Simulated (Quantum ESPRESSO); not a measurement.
# BP (F-43m): phonons against volume, part 4 of 9

Wanted: mode Grüneisen parameters of BP and a free-energy fit over volumes.

Measurements to reproduce:
- volume expansion coefficient 9.6 1e-6/K near room temperature (given in “Thermal expansion coefficients of high thermal conducting BAs and BP materials (three times its linear coefficient)”, 2019, arxiv:1906.04101)

Quantum ESPRESSO 7.5; DFT PBE, scalar-relativistic, plane waves, GBRV ultrasoft pseudopotentials.

So far. Step 3 (Relaxation): After the last step pw.x solved the final cell once more on a basis chosen for it, which moves the energy without moving the atoms. Step 4 (Ground state at this cell): On a basis chosen for the relaxed cell the pressure is -0.001 GPa, small enough for phonons.

## 5. Born charges and dielectric tensor

In a polar crystal the Born charges and ε∞ give the long-range dipole term that a finite supercell misses. They are those of this k-mesh and were not tested on a denser one; where the gap is small they converge slowly, and the LO modes with them.

Input file ph.in:

```
phonons
 &inputph
    prefix='x',
    outdir='./tmp',
    fildyn='x.dyn',
    tr2_ph=1.0d-18,
    epsil=.true.,
 /
0.000000000 0.000000000 0.000000000
```

Input file scf.in:

```
 &control
    calculation='scf',
    prefix='x',
    outdir='./tmp',
    pseudo_dir='./pseudo',
    tprnfor=.true.,
    tstress=.true.,
 /
 &system
    ibrav=0,
    nat=2,
    ntyp=2,
    ecutwfc=40.0,
    ecutrho=240.0,
    occupations='fixed',
    nbnd=6,
 /
 &electrons
    conv_thr=1.0d-12,
    mixing_beta=0.7,
    electron_maxstep=100,
 /
ATOMIC_SPECIES
 B      10.8100  B.upf
 P      30.9738  P.upf
CELL_PARAMETERS angstrom
     0.000000000    2.273250499    2.273250499
     2.273250499    0.000000000    2.273250499
     2.273250499    2.273250499    0.000000000
ATOMIC_POSITIONS crystal
 B      0.000000000   0.000000000   0.000000000
 P      0.250000000   0.250000000   0.250000000
K_POINTS automatic
 12 12 12 0 0 0
```

Started as:

```sh
> OMP_NUM_THREADS=1 mpirun -n 8 ph.x -nk 8 -in ph.in > ph.out
```

The program printed:

```text
[banner, memory and clock lines left out]
Program PHONON v.7.5

     ./tmp/x.save/

     IMPORTANT: XC functional enforced from input :
     Exchange-correlation= PBE
                           (   1   4   3   4   0   0   0)
     Any further DFT definition will be discarded
     Please, verify this is what you really want

     G-vector sticks info

     Reading collected, re-writing distributed wavefunctions in ./tmp/

     Number and degeneracy of irreps per q-point
       N         xq(1)         xq(2)         xq(3)   N irreps
       1   0.000000000   0.000000000   0.000000000       2
        3   3

     Calculation of q =    0.0000000   0.0000000   0.0000000

     phonons

     bravais-lattice index     =            0
     lattice parameter (alat)  =       6.0752  a.u.
     unit-cell volume          =     158.5508 (a.u.)^3
     number of atoms/cell      =            2
     number of atomic types    =            2
     kinetic-energy cut-off    =      40.0000  Ry
     charge density cut-off    =     240.0000  Ry
     convergence threshold     =      1.0E-18
     beta                      =       0.7000
     number of iterations used =            4
     Exchange-correlation= PBE
                           (   1   4   3   4   0   0   0)

     celldm(1)=    6.07521  celldm(2)=    0.00000  celldm(3)=    0.00000
     celldm(4)=    0.00000  celldm(5)=    0.00000  celldm(6)=    0.00000

     crystal axes: (cart. coord. in units of alat)
               a(1) = (  0.0000  0.7071  0.7071 )
               a(2) = (  0.7071  0.0000  0.7071 )
               a(3) = (  0.7071  0.7071  0.0000 )

     reciprocal axes: (cart. coord. in units 2 pi/alat)
               b(1) = ( -0.7071  0.7071  0.7071 )
               b(2) = (  0.7071 -0.7071  0.7071 )
               b(3) = (  0.7071  0.7071 -0.7071 )

     Atoms inside the unit cell:

     Cartesian axes

     site n.  atom      mass           positions (alat units)
        1  B      10.8100   tau(    1) = (    0.00000    0.00000    0.00000  )
        2  P      30.9738   tau(    2) = (    0.35355    0.35355    0.35355  )

     Computing dynamical matrix for
                    q = (   0.0000000   0.0000000   0.0000000 )

     25 Sym.Ops. (with q -> -q+G )

     G cutoff =  224.3747  (   9841 G-vectors)     FFT grid: ( 30, 30, 30)
     G cutoff =  149.5831  (   5521 G-vectors)  smooth grid: ( 25, 25, 25)
     number of k points=    72
                       cart. coord. in units 2pi/alat
        k(    1) = (   0.0000000   0.0000000   0.0000000), wk =   0.0011574
        k(    2) = (   0.0589256   0.0589256  -0.0589256), wk =   0.0092593
        k(    3) = (   0.1178511   0.1178511  -0.1178511), wk =   0.0092593
        k(    4) = (   0.1767767   0.1767767  -0.1767767), wk =   0.0092593
        k(    5) = (   0.2357023   0.2357023  -0.2357023), wk =   0.0092593
        k(    6) = (   0.2946278   0.2946278  -0.2946278), wk =   0.0092593
        k(    7) = (  -0.3535534  -0.3535534   0.3535534), wk =   0.0046296
        k(    8) = (   0.1178511   0.0000000  -0.0000000), wk =   0.0069444
        k(    9) = (   0.1767767   0.0589256  -0.0589256), wk =   0.0277778
        k(   10) = (   0.2357023   0.1178511  -0.1178511), wk =   0.0277778
        k(   11) = (   0.2946278   0.1767767  -0.1767767), wk =   0.0277778
        k(   12) = (   0.3535534   0.2357023  -0.2357023), wk =   0.0277778
        k(   13) = (  -0.2946278  -0.4124790   0.4124790), wk =   0.0277778
        k(   14) = (  -0.2357023  -0.3535534   0.3535534), wk =   0.0277778
        k(   15) = (  -0.1767767  -0.2946278   0.2946278), wk =   0.0277778
        k(   16) = (  -0.1178511  -0.2357023   0.2357023), wk =   0.0277778
[...]
k(   65) = (  -0.2357023  -0.4714045   0.7071068), wk =   0.0277778
        k(   66) = (  -0.1767767  -0.4124790   0.6481812), wk =   0.0555556
        k(   67) = (  -0.1178511  -0.3535534   0.5892557), wk =   0.0277778
        k(   68) = (  -0.1178511  -0.4714045   0.7071068), wk =   0.0277778
        k(   69) = (  -0.0589256  -0.4124790   0.6481812), wk =   0.0555556
        k(   70) = (   0.0000000  -0.3535534   0.5892557), wk =   0.0277778
        k(   71) = (  -0.7071068   0.2357023   0.0000000), wk =   0.0138889
        k(   72) = (  -0.7071068   0.3535534   0.0000000), wk =   0.0069444

     PseudoPot. # 1 for B  read from file:
     ./pseudo/B.upf
     Pseudo is Ultrasoft + core correction, Zval =  3.0
     Using radial grid of  781 points,  4 beta functions with:
                l(1) =   0
                l(2) =   0
                l(3) =   1
                l(4) =   1
     Q(r) pseudized with  8 coefficients,  rinner =    1.100   1.100   1.100

     PseudoPot. # 2 for P  read from file:
     ./pseudo/P.upf
     Pseudo is Ultrasoft + core correction, Zval =  5.0
     Using radial grid of  903 points,  6 beta functions with:
                l(1) =   0
                l(2) =   0
                l(3) =   1
                l(4) =   1
                l(5) =   2
                l(6) =   2
     Q(r) pseudized with  8 coefficients,  rinner =    1.300   1.300   1.300
                                                       1.300   1.300

     Mode symmetry, T_d (-43m)  point group:

     Electric field:
     Dielectric constant
     Born effective charges as d Force / d E

     Atomic displacements:
     There are    2 irreducible representations

     Representation     1      3 modes -  To be done

     Representation     2      3 modes -  To be done

     Alpha used in Ewald sum =   2.5000

     Electric Fields Calculation

      thresh= 1.000E-02 alpha_mix =  0.700 |ddv_scf|^2 =  1.786E-07

      thresh= 4.226E-05 alpha_mix =  0.700 |ddv_scf|^2 =  5.211E-09

      thresh= 7.219E-06 alpha_mix =  0.700 |ddv_scf|^2 =  4.198E-10

      thresh= 2.049E-06 alpha_mix =  0.700 |ddv_scf|^2 =  1.787E-12

      thresh= 1.337E-07 alpha_mix =  0.700 |ddv_scf|^2 =  5.703E-14

      thresh= 2.388E-08 alpha_mix =  0.700 |ddv_scf|^2 =  2.147E-16

      thresh= 1.465E-09 alpha_mix =  0.700 |ddv_scf|^2 =  8.165E-18

      thresh= 2.857E-10 alpha_mix =  0.700 |ddv_scf|^2 =  1.369E-19

     End of electric fields calculation

          Dielectric constant in cartesian axis

          (       9.177361453       0.000000000       0.000000000 )
          (       0.000000000       9.177361453      -0.000000000 )
          (       0.000000000      -0.000000000       9.177361453 )

          Effective charges (d Force / dE) in cartesian axis without acoustic sum rule applied (asr)

           atom    1  B     Mean Z*:       -0.49111
      Ex  (       -0.49111       -0.00000       -0.00000 )
      Ey  (       -0.00000       -0.49111       -0.00000 )
      Ez  (       -0.00000        0.00000       -0.49111 )
           atom    2  P     Mean Z*:        0.48905
      Ex  (        0.48905       -0.00000       -0.00000 )
      Ey  (       -0.00000        0.48905        0.00000 )
      Ez  (        0.00000       -0.00000        0.48905 )

          Effective charges Sum: Mean:       -0.00206
             -0.00206       -0.00000       -0.00000
             -0.00000       -0.00206       -0.00000
             -0.00000        0.00000       -0.00206

          Effective charges (d Force / dE) in cartesian axis with asr applied:
           atom    1  B     Mean Z*:       -0.49008
      E*x (       -0.49008       -0.00000        0.00000 )
      E*y (        0.00000       -0.49008       -0.00000 )
      E*z (       -0.00000        0.00000       -0.49008 )
           atom    2  P     Mean Z*:        0.49008
      E*x (        0.49008        0.00000       -0.00000 )
      E*y (       -0.00000        0.49008        0.00000 )
      E*z (        0.00000       -0.00000        0.49008 )

     Representation #   1 modes #   1   2   3

     Self-consistent Calculation

      thresh= 1.000E-02 alpha_mix =  0.700 |ddv_scf|^2 =  7.512E-08

      thresh= 2.741E-05 alpha_mix =  0.700 |ddv_scf|^2 =  3.603E-09

      thresh= 6.002E-06 alpha_mix =  0.700 |ddv_scf|^2 =  2.160E-10

      thresh= 1.470E-06 alpha_mix =  0.700 |ddv_scf|^2 =  2.581E-13

      thresh= 5.081E-08 alpha_mix =  0.700 |ddv_scf|^2 =  1.775E-14

      thresh= 1.332E-08 alpha_mix =  0.700 |ddv_scf|^2 =  7.616E-17

      thresh= 8.727E-10 alpha_mix =  0.700 |ddv_scf|^2 =  3.448E-18

      thresh= 1.857E-10 alpha_mix =  0.700 |ddv_scf|^2 =  5.113E-20

     End of self-consistent calculation

     Convergence has been achieved

     Representation #   2 modes #   4   5   6

     Self-consistent Calculation

      thresh= 1.000E-02 alpha_mix =  0.700 |ddv_scf|^2 =  8.366E-08

      thresh= 2.892E-05 alpha_mix =  0.700 |ddv_scf|^2 =  2.777E-09

      thresh= 5.270E-06 alpha_mix =  0.700 |ddv_scf|^2 =  1.871E-10

      thresh= 1.368E-06 alpha_mix =  0.700 |ddv_scf|^2 =  1.740E-13

      thresh= 4.171E-08 alpha_mix =  0.700 |ddv_scf|^2 =  1.265E-14

      thresh= 1.125E-08 alpha_mix =  0.700 |ddv_scf|^2 =  3.374E-17

      thresh= 5.808E-10 alpha_mix =  0.700 |ddv_scf|^2 =  2.423E-18

      thresh= 1.557E-10 alpha_mix =  0.700 |ddv_scf|^2 =  2.014E-20

     End of self-consistent calculation

     Convergence has been achieved

     Number of q in the star =    1
     List of q in the star:
          1   0.000000000   0.000000000   0.000000000

          Dielectric constant in cartesian axis

          (       9.177361453       0.000000000       0.000000000 )
          (       0.000000000       9.177361453      -0.000000000 )
          (       0.000000000      -0.000000000       9.177361453 )

          Effective charges (d Force / dE) in cartesian axis without acoustic sum rule applied (asr)

           atom    1  B     Mean Z*:       -0.49111
      Ex  (       -0.49111       -0.00000       -0.00000 )
      Ey  (       -0.00000       -0.49111       -0.00000 )
      Ez  (       -0.00000        0.00000       -0.49111 )
           atom    2  P     Mean Z*:        0.48905
      Ex  (        0.48905       -0.00000       -0.00000 )
      Ey  (       -0.00000        0.48905        0.00000 )
      Ez  (        0.00000       -0.00000        0.48905 )

          Effective charges Sum: Mean:       -0.00206
             -0.00206       -0.00000       -0.00000
             -0.00000       -0.00206       -0.00000
             -0.00000        0.00000       -0.00206

          Effective charges (d Force / dE) in cartesian axis with asr applied:
           atom    1  B     Mean Z*:       -0.49008
      E*x (       -0.49008       -0.00000        0.00000 )
      E*y (        0.00000       -0.49008       -0.00000 )
      E*z (       -0.00000        0.00000       -0.49008 )
           atom    2  P     Mean Z*:        0.49008
      E*x (        0.49008        0.00000       -0.00000 )
      E*y (       -0.00000        0.49008        0.00000 )
      E*z (        0.00000       -0.00000        0.49008 )

     Diagonalizing the dynamical matrix

     q = (    0.000000000   0.000000000   0.000000000 )

 **************************************************************************
     freq (    1) =       0.667199 [THz] =      22.255364 [cm-1]
     freq (    2) =       0.667199 [THz] =      22.255364 [cm-1]
     freq (    3) =       0.667199 [THz] =      22.255364 [cm-1]
     freq (    4) =      24.002062 [THz] =     800.622608 [cm-1]
     freq (    5) =      24.002062 [THz] =     800.622608 [cm-1]
     freq (    6) =      24.002062 [THz] =     800.622608 [cm-1]
 **************************************************************************

     Mode symmetry, T_d (-43m)  point group:

     freq (   1-   3) =         22.3  [cm-1]   --> T_2  G_15 P_4   I+R
     freq (   4-   6) =        800.6  [cm-1]   --> T_2  G_15 P_4   I+R
```

It took 17 s on 8 MPI ranks of Arm Neoverse V1, shared host; 2.2 min of CPU time.

This step gave:

```
Γ frequencies : 22.26, 22.26, 22.26, 800.6, 800.6, 800.6 cm⁻¹ (negative: imaginary)
Γ symmetry    : T_2 G_15 P_4 I+R, T_2 G_15 P_4 I+R, T_2 G_15 P_4 I+R, T_2 G_15 P_4 I+R, T_2 G_15 P_4 I+R, T_2 G_15 P_4 I+R
```

ε∞:

```
9.18 0.00 0.00
0.00 9.18 0.00
0.00 0.00 9.18
```

Born charge (rows field, columns displacement), before the sum rule (e), principal values of the symmetric part by kind of site:

| atom | atoms with these values | low | middle | high | mean |
| --- | --- | --- | --- | --- | --- |
| B1 | 1 | -0.4911 | -0.4911 | -0.4911 | -0.4911 |
| P2 | 1 | 0.4890 | 0.4890 | 0.4890 | 0.4890 |

In full for B1:

```
-0.4911  0.0000  0.0000
 0.0000 -0.4911  0.0000
 0.0000  0.0000 -0.4911
```

The Born charges sum to zero within 0.0021 e; the rest is removed before use. Acoustic frequencies in this log differ from zero by the error of the sum rule, which ph.x does not impose.

(Part 4 of 9 ends here.)

[Logs are printed without paths, hosts, clocks, repeated set-up lines and the standing remarks that a program may print on its own settings, such as how far it seeks lower states.]

[Hosts, paths, dates, database ids (printed as entryN), source tags and the programs' standing remarks are cut or masked in the printed files.]

[A step with changed settings may run another functional than the one named; its input shows which.]

[Of the runs on displaced cells, only some may be shown.]
